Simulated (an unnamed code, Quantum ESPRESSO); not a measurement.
Entries from a set of simulations; values are calculated unless marked as measured.

## Lithium (Im-3m): phonons by linear response

The structure is cubic, space group Im-3m (No. 229). The conventional cell has a = 3.366 Å, b = 3.366 Å, c = 3.366 Å, α = 90.00°, β = 90.00°, γ = 90.00°. Nearest to Li lie 8 Li at 2.92 Å.

```
CELL_PARAMETERS angstrom
1.68322 1.68322 1.68322
-1.68322 1.68322 1.68322
-1.68322 -1.68322 1.68322
ATOMIC_POSITIONS crystal
Li 0.00000 0.00000 0.00000
```

* method: DFT LDA, scalar-relativistic, plane waves, PseudoDojo norm-conserving pseudopotentials
* program: Quantum ESPRESSO 7.5
* settings of one run: cutoff 74 Ry, 12×12×12 k-mesh, Gaussian occupations, smearing width 0.02 Ry, response threshold 1.00e-18, electron phonon on, 4×4×4 q-mesh
* notes: These are harmonic frequencies at zero temperature: anharmonic shifts and linewidths and thermal expansion are left out. In a metal the frequencies hang on the k mesh and the smearing, most of all near Kohn anomalies. No coupling constant is taken from ph.x, since the sums are unsound here: the spectrum is unstable, unfinished or interpolated from too coarse a mesh.
* space group after relaxation: Im-3m
* volume per atom: 19.1 Å³
* q mesh: 4×4×4
* lowest mode on the q mesh (acoustic ones at the zone centre apart): 30.9 cm⁻¹
* imaginary modes on the q mesh: none

Lithium (Im-3m) is dynamically stable on the 4×4×4 mesh; its spectrum reaches 343 cm⁻¹. The imaginary part of the path lies between the solved wavevectors, so it may come from the interpolation.

Wall times in the study that this comes from, which may hold more runs than are used here (LDA, Li, 1 atom, cutoff 74 Ry), on shared hosts:

| program | run | k-mesh | q-mesh | hardware | runs | wall time |
| --- | --- | --- | --- | --- | --- | --- |
| Quantum ESPRESSO's pw.x | SCF | 8×8×8 | – | 2 MPI ranks of Intel Xeon Platinum 8488C (Sapphire Rapids) | 1 | 2.7 s |
| Quantum ESPRESSO's pw.x | cell relaxation | 12×12×12 | – | 2 MPI ranks of Intel Xeon Platinum 8488C (Sapphire Rapids) | 1 | 15 s |
| Quantum ESPRESSO's pw.x | SCF | 12×12×12 | – | 2 MPI ranks of Intel Xeon Platinum 8488C (Sapphire Rapids) | 2 | 3.4 to 4.3 s each |
| Quantum ESPRESSO's pw.x | SCF | 24×24×24 | – | 2 MPI ranks of Intel Xeon Platinum 8488C (Sapphire Rapids) | 1 | 13 s |
| Quantum ESPRESSO's ph.x | phonons by linear response | 12×12×12 | 4×4×4 | 2 MPI ranks of Intel Xeon Platinum 8488C (Sapphire Rapids) | 1 | 7.2 min |
| Quantum ESPRESSO's q2r.x | real-space force constants | 12×12×12 | 4×4×4 | 1 thread of Intel Xeon Platinum 8488C (Sapphire Rapids) | 1 | 1.4 s |
| Quantum ESPRESSO's matdyn.x | phonon dispersion | 12×12×12 | 4×4×4 | 1 thread of Intel Xeon Platinum 8488C (Sapphire Rapids) | 1 | 1.2 s |
| Quantum ESPRESSO's matdyn.x | phonon density of states, Eliashberg function | 12×12×12 | 4×4×4 | 1 thread of Intel Xeon Platinum 8488C (Sapphire Rapids) | 1 | 26 s |

Each time is that of one step. Some steps read the files of earlier runs, which need not all be listed here.

[Host names and launcher messages were left out of these logs when they were recorded.]

[Logs are printed without paths, hosts, clocks, repeated set-up lines and the standing remarks that a program may print on its own settings, such as how far it seeks lower states.]

[Hosts, paths, dates, database ids (printed as entryN), source tags and the programs' standing remarks are cut or masked in the printed files.]
